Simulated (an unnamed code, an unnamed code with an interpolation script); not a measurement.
**Settings in Wannier-interpolated G0W0: Na2H4Pt (I4/mmm)**

Wanted: errors and cost of interpolated bands of Na2H4Pt (I4/mmm) under coarser or faulty settings.

Method: maximally localised Wannier functions, LDA, plane waves, PAW; PAW set soft_1, in the unnamed code.

**1. Starting point**

Symmetry: I4/mmm, No. 139, tetragonal system. The conventional cell has a = 5.270 Å, b = 5.270 Å, c = 6.800 Å, α = 90.00°, β = 90.00°, γ = 90.00°. Na has 8 H at 2.54 Å nearest. Nearest to H lie 1 Pt at 1.59 Å and 2 H at 2.26 Å and 4 Na at 2.54 Å. Pt has 4 H at 1.59 Å nearest. Farther neighbours are not listed.

The cell and positions come from the Crystallography Open Database and are kept as given unless a step says otherwise. Spin-orbit coupling is left out unless a step names it.

**2. Wannier model on 8×8×8**

input.yaml reads:

```yaml
crystal:
  lattice:
    - [-2.635, 2.635, 3.4]
    - [2.635, -2.635, 3.4]
    - [2.635, 2.635, -3.4]
  atoms:
    - { symbol: Na, position: [0.75, 0.25, 0.5] }
    - { symbol: Na, position: [0.25, 0.75, 0.5] }
    - { symbol: H, position: [0.214, 0.214, 0.428] }
    - { symbol: H, position: [0.214, 0.786, 0.0] }
    - { symbol: H, position: [0.786, 0.786, 0.572] }
    - { symbol: H, position: [0.786, 0.214, 0.0] }
    - { symbol: Pt, position: [0.0, 0.0, 0.0] }
kpoints:
  mp_grid: { grid: [4, 4, 4] }
hamiltonian:
  xc: lda
  pseudopotentials: { kind: paw, paw: { folder: soft_1 }, xc_functional: pbe }
scf:
  occupations: { method: fixed }
  n_extra_bands: 50
output:
  wannier:
    kmesh: [8, 8, 8]
    projections:
      - { species: H, l: s, shell: 1 }
      - { species: Na, l: s, shell: 3 }
      - { species: Pt, l: d, shell: 5 }
    minimise: true
    write_hr: true
    seedname: w
    conv_tol: 1.0e-06
    max_iter: 20000
    stability_check: false
    disentanglement:
      window: [0.13, 14.09]
      frozen_window: [0.13, 6.29]
      conv_tol: 1.0e-08
```

The run is started by

```console
dft run input.yaml --threads 8 --pin off --max-ram 18432MiB --backend cpu --events-out ev --progress --plain --runs-dir out
```

Numbers of over 12 decimals in the logs are rounded to 6 here.

What it wrote:

```text
scf.n_extra_bands = 50 over 20 filled bands (N_el = 40.0): the run solves 70 bands
Engine: dft, x86_64-unknown-linux-gnu
Pseudopotentials: kind: paw
Pseudopotential: Na, paw, valence charge 9, recommended cutoff 420 eV (normal), soft_1/Na.paw
Pseudopotential: H, paw, valence charge 1, recommended cutoff 420 eV (normal), soft_1/H.paw
Pseudopotential: Pt, paw, valence charge 18, recommended cutoff 420 eV (normal), soft_1/Pt.paw
Functional definition: SPW92
  exchange = slater_x
  correlation = pw_c
Crystal: 7 atoms, lattice volume = 94.428 Å³
Basis set: ecut = 420 eV, 1819 PW (Γ)
Bands: 70, of which v1, the nominal top of the filled ones, is band 20 counted from 1 (19 counted from 0)
Symmetry: 16 space group operations
Space group: I4/mmm (ITA 139), of the structure as read, at distance tolerance 4.6e-5 Å
k-points: 13 of 64
Non-local potential: Na, projectors of the file, l = 0: 3, l = 1: 2, l = 2: 1
Non-local potential: H, projectors of the file, l = 0: 2, l = 1: 1
Non-local potential: Pt, projectors of the file, l = 0: 3, l = 1: 2, l = 2: 2, l = 3: 1
PAW form: soft (Blöchl's): semilocal exchange-correlation on the pseudo side does not see the compensation charge
PAW frozen core: Na, regenerated for the run's functional, and the local potential with it (the file was generated under x = pbe(κ = 0.804, μ = 0.219515), c = pbe(β = 0.066725))
PAW frozen core: Pt, regenerated for the run's functional, and the local potential with it (the file was generated under x = pbe(κ = 0.804, μ = 0.219515), c = pbe(β = 0.066725))
PAW one-centre angular grid: Na, 110 points (default); XC on 64 Gauss nodes
PAW one-centre angular grid: H, 110 points (default); XC on 64 Gauss nodes
PAW one-centre angular grid: Pt, 590 points (default); XC on 64 Gauss nodes
Initial density: superposition of atomic densities (chi_scale 0.1, normalization cell, long waves kept (reshape's long-wave potential 0.00 eV rms))
Initial wavefunctions: pseudopotential atomic-orbital guess
Functional: x = slater, c = lda
SCF iter   1: F=—  HF=-15249.232232 eV  |F-HF|=—  |Δ(HF+E_count)|=         —  Δρ=1.31e-1  dr2=2.25e1  ethr=3.10e-3  ⟨swp⟩=4.0  Hψ=2929  notcnv=0  defer=588
preconditioner: auto → none  [insulator: Δε(μ)=0.945 eV  Ē_g=22.639 eV  n_scr=14 (ndim 8)  ℏωp=15.3 eV  f_vac=0.016  ε∞_Penn≈1.5]
SCF iter   2: F=—  HF=-15249.906017 eV  |F-HF|=—  |Δ(HF+E_count)|=   6.74e-1  Δρ=1.08e-1  dr2=1.94e1  ethr=3.10e-3  ⟨swp⟩=3.1  Hψ=1446  notcnv=0  defer=623
SCF iter   3: F=—  HF=-15244.575844 eV  |F-HF|=—  |Δ(HF+E_count)|=    5.33e0  Δρ=2.24e-2  dr2=6.27e-1  ethr=3.10e-3  ⟨swp⟩=2.7  Hψ=1384  notcnv=0  defer=591
SCF iter   4: F=—  HF=-15244.588152 eV  |F-HF|=—  |Δ(HF+E_count)|=   1.23e-2  Δρ=1.87e-2  dr2=7.61e-1  ethr=1.57e-3  ⟨swp⟩=2.0  Hψ=1079  notcnv=0  defer=624
SCF iter   5: F=—  HF=-15244.445015 eV  |F-HF|=—  |Δ(HF+E_count)|=   1.43e-1  Δρ=8.85e-3  dr2=1.67e-1  ethr=1.57e-3  ⟨swp⟩=1.2  Hψ=899  notcnv=0  defer=575
SCF iter   6: F=—  HF=-15244.407156 eV  |F-HF|=—  |Δ(HF+E_count)|=   3.79e-2  Δρ=2.51e-3  dr2=1.39e-2  ethr=4.16e-4  ⟨swp⟩=1.8  Hψ=570  notcnv=0  defer=617
SCF iter   7: F=—  HF=-15244.403828 eV  |F-HF|=—  |Δ(HF+E_count)|=   3.33e-3  Δρ=6.31e-4  dr2=8.93e-4  ethr=3.47e-5  ⟨swp⟩=1.7  Hψ=621  notcnv=0  defer=620
SCF iter   8: F=—  HF=-15244.403616 eV  |F-HF|=—  |Δ(HF+E_count)|=   2.12e-4  Δρ=9.80e-5  dr2=1.77e-5  ethr=2.23e-6  ⟨swp⟩=1.7  Hψ=637  notcnv=0  defer=579
SCF iter   9: F=—  HF=-15244.403622 eV  |F-HF|=—  |Δ(HF+E_count)|=   5.81e-6  Δρ=3.22e-5  dr2=2.31e-6  ethr=4.42e-8  ⟨swp⟩=2.1  Hψ=483  notcnv=0  defer=563
SCF iter  10: F=-15244.403622 eV  HF=-15244.403622 eV  |F-HF|=2.81e-9  |Δ(HF+E_count)|=   5.77e-7  Δρ=1.32e-6  dr2=3.18e-9  ethr=2.50e-10  ⟨swp⟩=9.0  Hψ=5927  notcnv=0
SCF 1 converged in 10 iterations: F = -15244.403622 eV  dr2 = 3.18e-9
[...]
NSCF: frozen V_eff on 63 k-points
the Wannier pass solved 63 of the 512 points of its mesh, and has the states at the others by symmetry: states obtained by the crystal's operations at points that were solved too leave a residual of 6.04e-13 eV (read by the count's bands and the next), within 6.67e-6 eV
SCF converged after 10 iterations
Free energy (F): -15244.403622 eV
Harris-Foulkes:  -15244.403622 eV  (|F-HF|=2.81e-9)
Internal energy: -15244.403622 eV  (E = F + TS)
E sigma→0 (E₀):  -15244.403622 eV
Fermi energy:    2.291855 eV
--- Per-component energies (eV) ---
  E_band       = -892.011833
  E_kinetic    = 878.314218
  E_local      = -6042.288662  (includes V_loc(G=0)·N_el)
  E_nonlocal   = 770.508524
  E_hartree    = 2219.707007
  E_xc         = -339.165608
  E_vxc        = -411.974840  (∫ρ·V_xc dr)
  E_paw        = -9758.880867  (= ΣΔE_a)
  E_vpaw       = -525.985308  (= ΣTr[D̂ρ^β])
  E_aug_tail   = -0.002813  (compensation charges beyond the density's cutoff)
  E_ewald      = -2973.341108
  E_core_change = 0.745688  (= ΣΔE_core)
  E_smearing   = -0.000000  (= −TS)
  E_closure    = -0.000000  (closes the sum)
  Σ components = -15244.403622   (vs F -15244.403622, Δ=0.00e0)
--- Band table (eV; the first three rows and the last of 13) ---
  k-point 0: bands = [... 16 lower, 1.5559, 1.6476, 1.9494, 1.9494, 8.4723, 8.7041, 9.5445, 10.2849, ... 46 higher]
  k-point 1: bands = [... 16 lower, 1.4871, 1.6678, 1.7550, 2.1883, 7.2886, 7.3972, 9.7112, 9.9186, ... 46 higher]
  k-point 2: bands = [... 16 lower, 1.4182, 1.4754, 1.7973, 1.9920, 6.3317, 6.4620, 9.4261, 10.6318, ... 46 higher]
  k-point 12: bands = [... 16 lower, 1.2351, 1.7918, 1.7918, 2.2898, 4.2909, 6.8694, 8.5042, 10.5555, ... 46 higher]
Error: <dir> a combination of the trial orbitals is all but absent from every band inside the outer window at ik = 0: its weight there is 2.4e-15 of the largest combination's or less, which the computation cannot tell from zero, so that the projections give no starting gauge (the trial orbitals are those of output.wannier.projections, and ik = 0 is k-point 1 of the .win and .amn files); widen output.wannier.disentanglement.window
```

Elapsed: 10 s, on 8 threads of AMD EPYC 7B13 (Zen 3), shared host; peak memory 1.7 GiB.

The run ended with an error after its SCF cycle had converged; no result of it is taken.

The program's message: “Error: <dir> a combination of the trial orbitals is all but absent from every band inside the outer window at ik = 0: its weight there is 2.4e-15 of the largest combination's or less, which the comput …”

**3. Wannier model on 8×8×8**

input.yaml: that of step 2 with these lines changed.

```diff
@@ -27,2 +27,3 @@
       - { species: Na, l: s, shell: 3 }
+      - { species: Pt, l: s, shell: 6 }
       - { species: Pt, l: d, shell: 5 }
@@ -35,3 +36,3 @@
     disentanglement:
-      window: [0.13, 14.09]
+      window: [0.13, 24.39]
       frozen_window: [0.13, 6.29]
```

What it wrote:

```text
scf.n_extra_bands = 50 over 20 filled bands (N_el = 40.0): the run solves 70 bands
Engine: dft, x86_64-unknown-linux-gnu
Pseudopotentials: kind: paw
Pseudopotential: Na, paw, valence charge 9, recommended cutoff 420 eV (normal), soft_1/Na.paw
Pseudopotential: H, paw, valence charge 1, recommended cutoff 420 eV (normal), soft_1/H.paw
Pseudopotential: Pt, paw, valence charge 18, recommended cutoff 420 eV (normal), soft_1/Pt.paw
Functional definition: SPW92
  exchange = slater_x
  correlation = pw_c
Crystal: 7 atoms, lattice volume = 94.428 Å³
Basis set: ecut = 420 eV, 1819 PW (Γ)
Bands: 70, of which v1, the nominal top of the filled ones, is band 20 counted from 1 (19 counted from 0)
Symmetry: 16 space group operations
Space group: I4/mmm (ITA 139), of the structure as read, at distance tolerance 4.6e-5 Å
k-points: 13 of 64
Non-local potential: Na, projectors of the file, l = 0: 3, l = 1: 2, l = 2: 1
Non-local potential: H, projectors of the file, l = 0: 2, l = 1: 1
Non-local potential: Pt, projectors of the file, l = 0: 3, l = 1: 2, l = 2: 2, l = 3: 1
PAW form: soft (Blöchl's): semilocal exchange-correlation on the pseudo side does not see the compensation charge
PAW frozen core: Na, regenerated for the run's functional, and the local potential with it (the file was generated under x = pbe(κ = 0.804, μ = 0.219515), c = pbe(β = 0.066725))
PAW frozen core: Pt, regenerated for the run's functional, and the local potential with it (the file was generated under x = pbe(κ = 0.804, μ = 0.219515), c = pbe(β = 0.066725))
PAW one-centre angular grid: Na, 110 points (default); XC on 64 Gauss nodes
[...]
SCF converged after 10 iterations
Free energy (F): -15244.403622 eV
Harris-Foulkes:  -15244.403622 eV  (|F-HF|=2.81e-9)
Internal energy: -15244.403622 eV  (E = F + TS)
E sigma→0 (E₀):  -15244.403622 eV
Fermi energy:    2.291855 eV
--- Per-component energies (eV) ---
  E_band       = -892.011833
  E_kinetic    = 878.314218
  E_local      = -6042.288662  (includes V_loc(G=0)·N_el)
  E_nonlocal   = 770.508524
  E_hartree    = 2219.707007
  E_xc         = -339.165608
  E_vxc        = -411.974840  (∫ρ·V_xc dr)
  E_paw        = -9758.880867  (= ΣΔE_a)
  E_vpaw       = -525.985308  (= ΣTr[D̂ρ^β])
  E_aug_tail   = -0.002813  (compensation charges beyond the density's cutoff)
  E_ewald      = -2973.341108
  E_core_change = 0.745688  (= ΣΔE_core)
  E_smearing   = -0.000000  (= −TS)
  E_closure    = -0.000000  (closes the sum)
  Σ components = -15244.403622   (vs F -15244.403622, Δ=0.00e0)
--- Band table (eV; the first three rows and the last of 13) ---
  k-point 0: bands = [... 16 lower, 1.5559, 1.6476, 1.9494, 1.9494, 8.4723, 8.7041, 9.5445, 10.2849, ... 46 higher]
  k-point 1: bands = [... 16 lower, 1.4871, 1.6678, 1.7550, 2.1883, 7.2886, 7.3972, 9.7112, 9.9186, ... 46 higher]
  k-point 2: bands = [... 16 lower, 1.4182, 1.4754, 1.7973, 1.9920, 6.3317, 6.4620, 9.4261, 10.6318, ... 46 higher]
  k-point 12: bands = [... 16 lower, 1.2351, 1.7918, 1.7918, 2.2898, 4.2909, 6.8694, 8.5042, 10.5555, ... 46 higher]
Error: <dir> a combination of the trial orbitals is all but absent from every band inside the outer window at ik = 292: its weight there is 2.7e-15 of the largest combination's or less, which the computation cannot tell from zero, so that the projections give no starting gauge (the trial orbitals are those of output.wannier.projections, and ik = 292 is k-point 293 of the .win and .amn files); widen output.wannier.disentanglement.window
```

The job ended after 15 s (8 threads; peak memory 1.7 GiB).

The run ended with an error after its SCF cycle had converged; no result of it is taken.

The program's message: “Error: <dir> a combination of the trial orbitals is all but absent from every band inside the outer window at ik = 292: its weight there is 2.7e-15 of the largest combination's or less, which the comp …”

**4. Wannier model on 8×8×8**

Localised functions give a small Hamiltonian that interpolates between mesh points at no cost.

input.yaml: that of step 3 with these lines changed.

```diff
@@ -36,4 +36,4 @@
     disentanglement:
-      window: [0.13, 24.39]
-      frozen_window: [0.13, 6.29]
+      window: [-3.74, 20.38]
+      frozen_window: [-3.74, 6.29]
       conv_tol: 1.0e-08
```

What it wrote:

```text
[...]
Crystal: 7 atoms, lattice volume = 94.428 Å³
Basis set: ecut = 420 eV, 1819 PW (Γ)
Bands: 70, of which v1, the nominal top of the filled ones, is band 20 counted from 1 (19 counted from 0)
Symmetry: 16 space group operations
[...]
k-points: 13 of 64
[...]
SCF iter   1: F=—  HF=-15249.232232 eV  |F-HF|=—  |Δ(HF+E_count)|=         —  Δρ=1.31e-1  dr2=2.25e1  ethr=3.10e-3  ⟨swp⟩=4.0  Hψ=2929  notcnv=0  defer=588
[...]
SCF iter  10: F=-15244.403622 eV  HF=-15244.403622 eV  |F-HF|=2.81e-9  |Δ(HF+E_count)|=   5.77e-7  Δρ=1.32e-6  dr2=3.18e-9  ethr=2.50e-10  ⟨swp⟩=9.0  Hψ=5927  notcnv=0
SCF 1 converged in 10 iterations: F = -15244.403622 eV  dr2 = 3.18e-9
[...]
NSCF: frozen V_eff on 63 k-points
[...]
SCF converged after 10 iterations
Free energy (F): -15244.403622 eV
[...]
Internal energy: -15244.403622 eV  (E = F + TS)
E sigma→0 (E₀):  -15244.403622 eV
Fermi energy:    2.291855 eV
[...]
--- Band table (eV; the first three rows and the last of 13) ---
  k-point 0: bands = [... 16 lower, 1.5559, 1.6476, 1.9494, 1.9494, 8.4723, 8.7041, 9.5445, 10.2849, ... 46 higher]
  k-point 1: bands = [... 16 lower, 1.4871, 1.6678, 1.7550, 2.1883, 7.2886, 7.3972, 9.7112, 9.9186, ... 46 higher]
  k-point 2: bands = [... 16 lower, 1.4182, 1.4754, 1.7973, 1.9920, 6.3317, 6.4620, 9.4261, 10.6318, ... 46 higher]
  k-point 12: bands = [... 16 lower, 1.2351, 1.7918, 1.7918, 2.2898, 4.2909, 6.8694, 8.5042, 10.5555, ... 46 higher]
Wannier search: line search 1 of at most 20000: gauge-dependent spread (as the search counts it) 41.4281906 Å², largest recent change 5.3e-1 Å² against conv_tol 1.0e-6 Å², 0 stops escaped
[...]
WARN: <dir> 560 periodic images of 560 elements of H(R) lie 4.88e-4 to 1.95e-3 Å beyond their element's nearest image, near the 9.77e-4 Å window within which an element is shared among its images; whether they share it moves the interpolated H(k) by 1.6e-3 eV (Frobenius norm, root mean square over the Brillouin zone); at the model's own mesh points H(k) does not change
```

It took 58 s on 8 threads; peak memory 1.7 GiB.

This step gave:

```yaml
gauge_invariant_spread: 16.97 Å²
diagonal_spread: 0.003442 Å²
off_diagonal_spread: 1.382 Å²
total_spread: 18.35 Å²
least_projectability: 2.16e-7
localisation_steps: 4519
disentanglement_steps: 2882
r_m_s_interpolation_error: 0.003501 eV
r_m_s_error_near_the_gap: 0.003906 eV
```

Near the gap the model misses directly solved bands by 3.9 meV r.m.s. and by 45 meV at most in the window tested. This tests the starting bands, not the corrections carried with them.

Frozen up to 3.97 eV; above it the model need not follow the bands. The electronic bands at the labelled points (eV, zero at the valence-band top):

```csv
point,band 17,band 18,band 19,band 20,band 21,band 22,band 23,band 24
Γ,-0.76,-0.67,-0.37,-0.37,6.41,7.43,8.42,10.51
halfway,-0.83,-0.65,-0.56,-0.13,5.21,5.99,8.73,10.88
X,-0.90,-0.84,-0.52,-0.33,4.19,4.39,9.25,11.28
halfway,-1.06,-0.64,-0.52,-0.30,3.11,6.41,9.22,10.69
P,-1.06,-0.54,-0.54,-0.28,2.77,7.75,9.17,9.85
halfway,-0.97,-0.61,-0.53,-0.24,3.48,7.14,8.95,9.28
N,-0.79,-0.64,-0.36,-0.22,4.43,6.74,8.21,8.95
halfway,-0.77,-0.75,-0.31,-0.23,5.13,7.08,8.56,9.70
Γ,-0.76,-0.67,-0.37,-0.37,6.41,7.43,8.42,10.51
halfway,-0.95,-0.47,-0.43,-0.43,3.37,7.58,7.87,8.86
M,-1.08,-0.53,-0.53,-0.03,1.97,5.26,8.25,8.29
halfway,-1.03,-0.55,-0.53,-0.02,2.05,5.46,8.15,8.34
S,-0.90,-0.60,-0.55,0.00,2.28,6.02,7.83,8.43
jump to S0,-0.90,-0.60,-0.55,0.00,2.28,6.02,7.83,8.43
halfway,-0.77,-0.68,-0.27,-0.10,4.49,6.73,8.50,9.52
Γ,-0.76,-0.67,-0.37,-0.37,6.41,7.43,8.42,10.51
jump to X,-0.90,-0.84,-0.52,-0.33,4.19,4.39,9.25,11.28
halfway,-1.05,-0.84,-0.52,-0.14,3.48,5.29,8.61,10.35
R,-1.04,-0.69,-0.53,0.00,2.58,6.42,7.34,8.99
jump to G,-1.04,-0.69,-0.53,0.00,2.58,6.42,7.33,8.99
halfway,-1.06,-0.58,-0.53,-0.01,2.13,5.65,7.96,8.48
M,-1.08,-0.53,-0.53,-0.03,1.97,5.26,8.25,8.29
```

The same for Kohn-Sham, solved directly:

```csv
point,band 17,band 18,band 19,band 20,band 21,band 22,band 23,band 24
Γ,-0.76,-0.67,-0.37,-0.37,6.15,6.38,7.23,7.97
X,-0.90,-0.84,-0.52,-0.33,4.01,4.14,7.11,8.31
P,-1.06,-0.54,-0.54,-0.28,2.77,6.72,8.04,8.04
N,-0.79,-0.64,-0.36,-0.22,4.37,5.79,6.64,7.34
Γ,-0.76,-0.67,-0.37,-0.37,6.15,6.38,7.23,7.97
M,-1.08,-0.53,-0.53,-0.03,1.97,4.55,6.18,8.24
S,-0.90,-0.60,-0.55,0.00,2.29,5.04,6.56,7.25
S0,-0.90,-0.60,-0.55,0.00,2.29,5.04,6.56,7.25
Γ,-0.76,-0.67,-0.37,-0.37,6.15,6.38,7.23,7.97
X,-0.90,-0.84,-0.52,-0.33,4.01,4.14,7.11,8.31
R,-1.04,-0.69,-0.53,0.00,2.57,5.49,6.59,6.80
G,-1.04,-0.69,-0.53,0.00,2.57,5.49,6.59,6.80
M,-1.08,-0.53,-0.53,-0.03,1.97,4.55,6.18,8.24
```

[end of part 1 of 2]

[Paths, hosts, dates, memory and timing lines, banners, echoed tables and standing remarks are left out of the program output.]

[Logs are printed without paths, hosts, clocks, repeated set-up lines and the standing remarks that a program may print on its own settings, such as how far it seeks lower states.]

[Runs of the session that timed out or met a known fault of the program may be left out.]

[Hosts, paths, dates, database ids (printed as entryN), source tags and the programs' standing remarks are cut or masked in the printed files.]
